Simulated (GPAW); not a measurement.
Entries from a set of simulations; values are calculated unless marked as measured.

**Optical response of MoS2**

Symmetry: R3m, No. 160, trigonal system. Conventional cell: a = 3.160 Å, b = 3.160 Å, c = 18.450 Å, α = 90.00°, β = 90.00°, γ = 120.00°. Nearest to Mo lie 6 S at 2.39 Å. Nearest to S lie 3 Mo at 2.39 Å. Nearest to S lie 3 Mo at 2.39 Å. Farther neighbours and most contacts between anions are not listed.

```xyz
3
Lattice="1.5800 0.9122 6.1500 -1.5800 0.9122 6.1500 0.0000 -1.8244 6.1500" Properties=species:S:1:pos:R:3 pbc="T T T"
Mo    0.0000    0.0000    0.0000
S     0.0000    0.0000    7.6936
S     0.0000    0.0000    4.6125
```

```
method                                                                                           : DFT, LDA, plane-wave PAW (GPAW data sets), scalar-relativistic, RPA, optical limit (and 2 further levels or steps)
program                                                                                          : GPAW 26.7.0
settings of one run                                                                              : response mesh 11×11×11, line width 0.15 eV, local field cutoff 50 eV, cutoff 500 eV, RPA kernel
cost                                                                                             : 3 runs, 16 min in all on 1 thread of Arm Neoverse V1, shared host (the runs of this entry)
notes                                                                                            : In this version of GPAW the matrix elements of the optical limit are incomplete, which can lower ε − 1 by up to a tenth where first-row anions or d states rule, and shift it by more in d metals. Excitons and phonon-assisted transitions are missing; LDA gaps are as a rule too small, which pulls the onset down and ε∞ up. Distinct maxima of Im ε, read by a parabola through the highest points, lie at 1.91 eV (7.2), 2.91 eV (23) and 10.14 eV (4.1) for E ∥ x.
electronic dielectric constant ε∞, mean over x, y and z (by symmetry where fewer were run) (RPA) : 11.3
main peak of Im epsilon, first axis                                                              : 2.91 eV
```

At this level (LDA, RPA) MoS2 has a mean ε∞ = 11.3 and n = 3.84 at 1550 nm (E ∥ x), and Im ε peaks at 2.9 eV (E ∥ x). On the mesh the gap is 0.85 eV and the least direct gap 1.87 eV, so on this mesh the band edges lie at different points.

[Machine, clock and banner lines and Python warnings are left out of the logs.]

[Logs are printed without paths, hosts, clocks, repeated set-up lines and the standing remarks that a program may print on its own settings, such as how far it seeks lower states.]

[Hosts, paths, dates, database ids (printed as entryN), source tags and the programs' standing remarks are cut or masked in the printed files.]
